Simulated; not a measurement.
# V_Ga in GaN (F-43m), charge +1

How does the lattice of GaN (F-43m) respond to V_Ga at charge +1, and which states lie at the filling edge? The model is a cell of 54 host atoms with 1 Ga taken out.

Calculated with an electronic-structure code; plane-wave PAW DFT, r2SCAN and HSE06; relaxation and single points of a defect supercell at fixed charge in a uniform background.

This is a report of a sequence of runs, with most program output left out.

### Step 1. The structure

The cell holds 53 atoms: 26 Ga and 27 N. Cell: a = 9.542 Å, b = 9.542 Å, c = 9.542 Å, α = 60.0°, β = 60.0°, γ = 60.0°. It derives from GaN (space group F-43m). Nearest the centre at fractional (0.333, 0.667, 0.667): N34 at 1.95 Å, N30 at 1.95 Å, N18 at 1.95 Å, N35 at 1.95 Å, Ga17 at 3.18 Å, Ga5 at 3.18 Å, Ga13 at 3.18 Å, Ga23 at 3.18 Å. The cell carries charge +1.

Coordinates:

```xyz
53
Lattice="0.0000 6.7473 6.7473 6.7473 0.0000 6.7473 6.7473 6.7473 0.0000" Properties=species:S:1:pos:R:3 pbc="T T T"
Ga    0.0000    0.0000    0.0000
N     1.1245    1.1245    1.1245
Ga    2.2491    2.2491    0.0000
N     3.3736    3.3736    1.1245
Ga    4.4982    4.4982    0.0000
N     5.6227    5.6227    1.1245
Ga    2.2491    0.0000    2.2491
N     3.3736    1.1245    3.3736
Ga    4.4981    2.2491    2.2491
N     5.6228    3.3736    3.3736
Ga    6.7473    4.4982    2.2491
N     7.8719    5.6227    3.3736
Ga    4.4982    0.0000    4.4982
N     5.6227    1.1245    5.6227
Ga    6.7473    2.2491    4.4982
N     7.8719    3.3736    5.6227
Ga    8.9964    4.4982    4.4982
N    10.1209    5.6227    5.6227
Ga    0.0000    2.2491    2.2491
N     1.1245    3.3736    3.3736
Ga    2.2491    4.4981    2.2491
N     3.3736    5.6228    3.3736
Ga    4.4982    6.7473    2.2491
N     5.6227    7.8719    3.3736
Ga    2.2491    2.2491    4.4981
N     3.3736    3.3736    5.6228
Ga    4.4981    4.4981    4.4981
N     5.6228    5.6228    5.6228
Ga    6.7473    6.7473    4.4981
N     7.8719    7.8719    5.6228
Ga    4.4982    2.2491    6.7473
N     5.6227    3.3736    7.8719
Ga    6.7473    4.4981    6.7473
N     7.8719    5.6228    7.8719
N    10.1209    7.8719    7.8719
Ga    0.0000    4.4982    4.4982
N     1.1245    5.6227    5.6227
Ga    2.2491    6.7473    4.4982
N     3.3736    7.8719    5.6227
Ga    4.4982    8.9964    4.4982
N     5.6227   10.1209    5.6227
Ga    2.2491    4.4982    6.7473
N     3.3736    5.6227    7.8719
Ga    4.4981    6.7473    6.7473
N     5.6228    7.8719    7.8719
Ga    6.7473    8.9964    6.7473
N     7.8719   10.1209    7.8719
Ga    4.4982    4.4982    8.9964
N     5.6227    5.6227   10.1209
Ga    6.7473    6.7473    8.9964
N     7.8719    7.8719   10.1209
Ga    8.9964    8.9964    8.9964
N    10.1209   10.1209   10.1209
```

The host's dielectric constants go in as inputs: 6.00 for the electrons alone, 10.56 with the ions, computed on the host (DFPT, PBEsol).

The cell's shortest repeat is 9.5 Å.

The total moment is held at 4 μB.

### Step 2. Relaxing the atoms, r2SCAN

Each atom starts 0.05 Å or so off its site in a random direction: a symmetric start keeps its symmetry, and would miss off-centre moves and Jahn–Teller distortions. Forces are taken on a 2×2×2 shifted mesh. The cell holds 1 electron fewer than the neutral one, with a uniform background that keeps it neutral on the whole. The moment is locked at 4 μB to get this spin state; other moments, where tried, are runs of their own.

Input file qp1_M4.relax/input.yaml:

```yaml
crystal:
  lattice:
    - [0.0, 2.24909695, 2.24909695]
    - [2.24909695, 0.0, 2.24909695]
    - [2.24909695, 2.24909695, 0.0]
  atoms:
    - { symbol: Ga, position: [0.0, 0.0, 0.0] }
    - { symbol: "N", position: [0.25, 0.25, 0.25] }
  supercell: [3, 3, 3]
  defects: [{ vacancy: 34 }]
total_charge: 1
basis:
  ecutwfc: 500
  xc_grid: 2
hamiltonian:
  xc: r2scan
  pseudopotentials: { kind: paw, paw: { folder: soft_1 } }
kpoints:
  mp_grid: { grid: [2, 2, 2], shift: [0.5, 0.5, 0.5] }
magnetization:
  spin_polarized: true
  initial_magnetization: 4
  spin_locking: { lock_magnetization: hard }
scf:
  occupations: { method: fixed }
  max_iter: 60
output:
  forces: true
  charged_corrections:
    epsilon: 6.0
    static_epsilon: 10.56
    defect_position: [0.333333, 0.666667, 0.666667]
relax:
  f_tol: 0.02
  max_steps: 60
  random_displacement: { amplitude: 0.05, seed: 1291 }
checkpoint:
  write: "../qp1_M4.relax.run"
  compress: false
  write_wavefunctions: true
  write_every: 100000
```

Run with:

```console
> dft run input.yaml --threads 32 --pin off --max-ram 84787MiB --backend cuda --events-out ev --progress --plain --runs-dir out --max-vram 78GiB
```

The job ended after 17 s (1 × NVIDIA GB200 with 32 threads of Arm Neoverse V2, shared host; peak memory 3.4 GiB; 81 s of CPU time).

Step by step:

```tsv
step	energy less that of the first step (eV)	largest force component (eV/Å)
1	0.0000	1.8131
2	-1.7852	0.7852
3	-2.1610	0.2672
4	-2.2116	0.0686
5	-2.2162	0.0586
6	-2.2161	0.0651
7	-2.2175	0.0220
8	-2.2178	0.0072
```

Relaxation step 6 was tried and not accepted.

The atoms that moved most (Å, from the sites as typed, ahead of the random displacement, the mean shift of all atoms taken out):

```tsv
atom	dx	dy	dz	length
N35	0.137	0.136	0.137	0.237
N30	-0.136	0.136	-0.136	0.235
N34	-0.134	-0.135	0.135	0.233
N18	0.135	-0.135	-0.134	0.233
Ga23	0.016	-0.035	0.016	0.041
Ga31	0.016	0.016	-0.032	0.039
Ga52	-0.032	0.016	0.016	0.039
Ga29	-0.015	-0.032	-0.015	0.039
```

The largest force component ends at 0.0072 eV/Å, within the tolerance of 0.02 eV/Å. The energy fell by 2.22 eV, counted from the randomly displaced start.

Neighbours of the ideal centre at the end:

```tsv
atom	distance (Å)
N18	2.178
N34	2.181
N30	2.184
N35	2.187
Ga17	3.198
Ga13	3.200
Ga33	3.200
Ga5	3.200
Ga29	3.201
Ga21	3.202
Ga25	3.202
Ga50	3.203
Ga46	3.204
Ga23	3.205
Ga31	3.205
Ga52	3.206
```

### Step 3. Single point

This run also reports how far each state near the gap is spread, and the spin density at the nuclei.

Input file qp1_M4.semi/input.yaml:

```yaml
crystal:
  checkpoint: "../qp1_M4.relax.run"
  host: checkpoint
total_charge: 1
basis:
  ecutwfc: 500
  xc_grid: 2
hamiltonian:
  xc: r2scan
  pseudopotentials: { kind: paw, paw: { folder: soft_1 } }
kpoints:
  mp_grid: { grid: [2, 2, 2], shift: [0.5, 0.5, 0.5] }
magnetization:
  spin_polarized: true
  initial_magnetization: 4
  spin_locking: { lock_magnetization: hard }
scf:
  occupations: { method: fermi_dirac, width: 0.01 }
  max_iter: 60
output:
  forces: true
  charged_corrections:
    epsilon: 6.0
    static_epsilon: 10.56
    defect_position: [0.333333, 0.666667, 0.666667]
  eigenvalues: true
  eigenstates: { localisation: true }
  efg: {}
checkpoint:
  read: "../qp1_M4.relax.run"
  write: "../qp1_M4.semi.run"
  compress: false
  write_wavefunctions: false
  write_every: 100000
```

Elapsed: 6 s, on 1 × NVIDIA GB200 with 32 threads; peak memory 2.8 GiB; 79 s of CPU time.

States next to the filling edge at the first k-point, on the run's own zero (eigenstates.tsv). The participation number counts the atoms that a state is spread over, of 53; bands count from 0.

```tsv
spin	band	energy (eV)	occupation	participation	largest share on	share
down	229	8.316	1.00	26.0	N20	0.07
down	230	8.457	1.00	32.0	N53	0.06
down	231	8.467	1.00	32.1	N24	0.06
down	232	8.807	1.00	7.2	N18	0.19
down	233	8.857	0.63	31.7	N37	0.05
down	234	8.868	0.37	31.5	N37	0.05
down	235	10.253	0.00	2.9	N35	0.57
down	236	10.536	0.00	3.7	N18	0.37
down	237	10.537	0.00	3.7	N30	0.48
down	238	12.036	0.00	51.7	N10	0.03
down	239	13.709	0.00	50.5	Ga36	0.03
up	232	8.162	1.00	30.8	N49	0.05
up	233	8.188	1.00	33.5	N37	0.07
up	234	8.389	1.00	35.0	N20	0.04
up	235	8.391	1.00	34.9	N49	0.04
up	236	8.837	1.00	33.1	N2	0.05
up	237	8.837	1.00	33.0	N43	0.05
up	238	11.924	0.00	52.0	N10	0.02
up	239	13.631	0.00	51.0	Ga36	0.03
up	240	13.785	0.00	49.2	Ga9	0.03
up	241	13.820	0.00	48.3	Ga15	0.03
up	242	13.821	0.00	48.3	Ga27	0.03
```

The largest moments in the atoms' spheres: N35 0.62, N30 0.61, N18 0.61, N34 0.61, N53 0.08, N32 0.08 μB.

Isotropic hyperfine couplings from the contact spin densities (Fermi contact term with core polarisation, no dipolar part), the largest:

```tsv
atom	isotope	distance from the centre (Å)	contact spin density (e/Å³)	A (MHz)
Ga52	69Ga	3.21	-0.774	-30.8
Ga31	69Ga	3.20	-0.773	-30.8
Ga23	69Ga	3.20	-0.765	-30.5
Ga17	69Ga	3.20	-0.762	-30.4
Ga33	69Ga	3.20	-0.761	-30.3
Ga29	69Ga	3.20	-0.754	-30.1
Ga13	69Ga	3.20	-0.746	-29.7
Ga50	69Ga	3.20	-0.746	-29.7
Ga5	69Ga	3.20	-0.741	-29.5
Ga46	69Ga	3.20	-0.741	-29.5
```

### Step 4. Levels and charges at this geometry, HSE06

Exact exchange opens the gap and lessens the self-interaction that spreads bound carriers; this run is a single point, since a relaxation would cost many times more. This run also reports how far each state near the gap is spread, and the spin density at the nuclei.

qp1_M4.hybm/input.yaml, as its differences from qp1_M4.semi/input.yaml of step 3:

```diff
@@ -5,6 +5,6 @@
 basis:
-  ecutwfc: 500
+  ecutwfc: 420
   xc_grid: 2
 hamiltonian:
-  xc: r2scan
+  xc: hse06
   pseudopotentials: { kind: paw, paw: { folder: soft_1 } }
@@ -29,4 +29,3 @@
 checkpoint:
-  read: "../qp1_M4.relax.run"
-  write: "../qp1_M4.semi.run"
+  write: "../qp1_M4.hybm.run"
   compress: false
```

Run time: 48 s. Hardware: 1 × NVIDIA GB200 with 32 threads; peak memory 4 GiB; 5.7 min of CPU time.

Under HSE06 at a 2×2×2 shifted mesh the largest force component on this structure is 0.23 eV/Å, so it isn't at rest in these settings.

Under HSE06 at the first k-point of a 2×2×2 shifted mesh, the highest filled state is spin down, spread over 30 of 53 atoms, and the lowest empty one, 0.76 eV above it, is spin down, spread over 7 of 53 atoms.

The largest moments in the atoms' spheres: N35 0.64, N30 0.64, N34 0.64, N18 0.64, N49 0.07, N24 0.07 μB.

Isotropic hyperfine couplings from the contact spin densities (Fermi contact term with core polarisation, no dipolar part), the largest:

```tsv
atom	isotope	distance from the centre (Å)	contact spin density (e/Å³)	A (MHz)
Ga52	69Ga	3.21	-0.652	-26.0
Ga31	69Ga	3.20	-0.652	-26.0
Ga23	69Ga	3.20	-0.649	-25.9
Ga46	69Ga	3.20	-0.648	-25.8
Ga25	69Ga	3.20	-0.648	-25.8
```

From the caveats of place-levels on the HSE06 run of this state at a 2×2×2 shifted mesh, each cut to its opening words:

- charge +1 (4 μB): how wide its charge is, is not read beside other atoms or cores, and a band state would take no correction
- charge +1 (4 μB): its alignment with the host at atomic sites is doubtful: the mean over the far sites moves by -0.0810 eV from their farther parts to their nearer, more than [...]
- charge +1 (4 μB): the host's ions (past the first shell or, of a walk that freed a part, those that it held) aren't shown at rest: they stand up to 0.042 Å off their sites, 0.97 [...]
- charge +1 (4 μB): it set out from the moments of a save, which an earlier run chose
- charge +1 (4 μB): flagged: stability check not made

### Step 5. Outcome

* charge: +1
* total moment: 4.00 μB, locked in the input
* energy gained in the first finished relaxation of this state as set up: 2.22 eV, from the randomly displaced start
* largest displacement from the ideal sites (r2SCAN): 0.24 Å
* atoms nearest to the centre (r2SCAN): N 2.18, N 2.18, N 2.18, N 2.19, Ga 3.20, Ga 3.20, Ga 3.20, Ga 3.20, Ga 3.20, Ga 3.20, Ga 3.20, Ga 3.20, Ga 3.20, Ga 3.20 Å
* correction by place-levels, image charge and alignment (HSE06): -0.19 eV
* states at the filling edge (r2SCAN, 2×2×2 shifted mesh): filled in part
* largest moment in an atom's sphere (r2SCAN, 2×2×2 shifted mesh): 0.62 μB on N35, 2.2 Å from the centre; 3 others come within a tenth of that
* highest filled state at the first k-point (HSE06, 2×2×2 shifted mesh): spin down, spread over 30 of 53 atoms
* lowest empty state at the first k-point (HSE06, 2×2×2 shifted mesh): 0.76 eV above it, spin down, spread over 7 of 53 atoms
* largest moment in an atom's sphere (HSE06, 2×2×2 shifted mesh): 0.64 μB on N35, 2.2 Å from the centre; 3 others come within a tenth of that

**Reading.** At charge +1 the cell relaxes by 2.22 eV from its start (a figure that depends in part on that start) in its first finished relaxation; after the last one (r2SCAN) atoms stand up to 0.24 Å from the ideal sites; at the first k-point (HSE06, 2×2×2 shifted mesh) the highest filled state is spread over 30 of 53 atoms and the lowest empty one lies 0.76 eV above it. place-levels (HSE06) holds charge +1 at 4 μB (lowest), 2 μB (0.79 eV over the lowest) and 0 μB (1.82 eV over the lowest), and puts (+1/0) at 0.54 eV above the valence top, with a gap of 3.00 eV. The energy fell by 2.218 eV from the randomly displaced start; against the sites as typed, N35 ends farthest off, by 0.24 Å, once the mean shift is taken out. Under r2SCAN at a 2×2×2 shifted mesh, some levels at the filling edge are filled in part, under a smearing of 0.01 eV. Under r2SCAN at a 2×2×2 shifted mesh, the place-levels run that reads this state adds a band-filling term of -0.02 eV, which it does where it finds carriers beyond a band edge of the host. What this leaves open (r2SCAN results): r2SCAN makes the gap too small and tends to spread out bound carriers.

[Logs are printed without paths, hosts, clocks, repeated set-up lines and the standing remarks that a program may print on its own settings, such as how far it seeks lower states.]

[Hosts, paths, dates, database ids (printed as entryN), source tags and the programs' standing remarks are cut or masked in the printed files.]

[A defect's name tells the site on which it was built; relaxed atoms can leave that site.]

[For some hosts the program warned that the k-mesh of the response run may be too coarse for force constants and the static dielectric constant; such warnings are not shown here.]
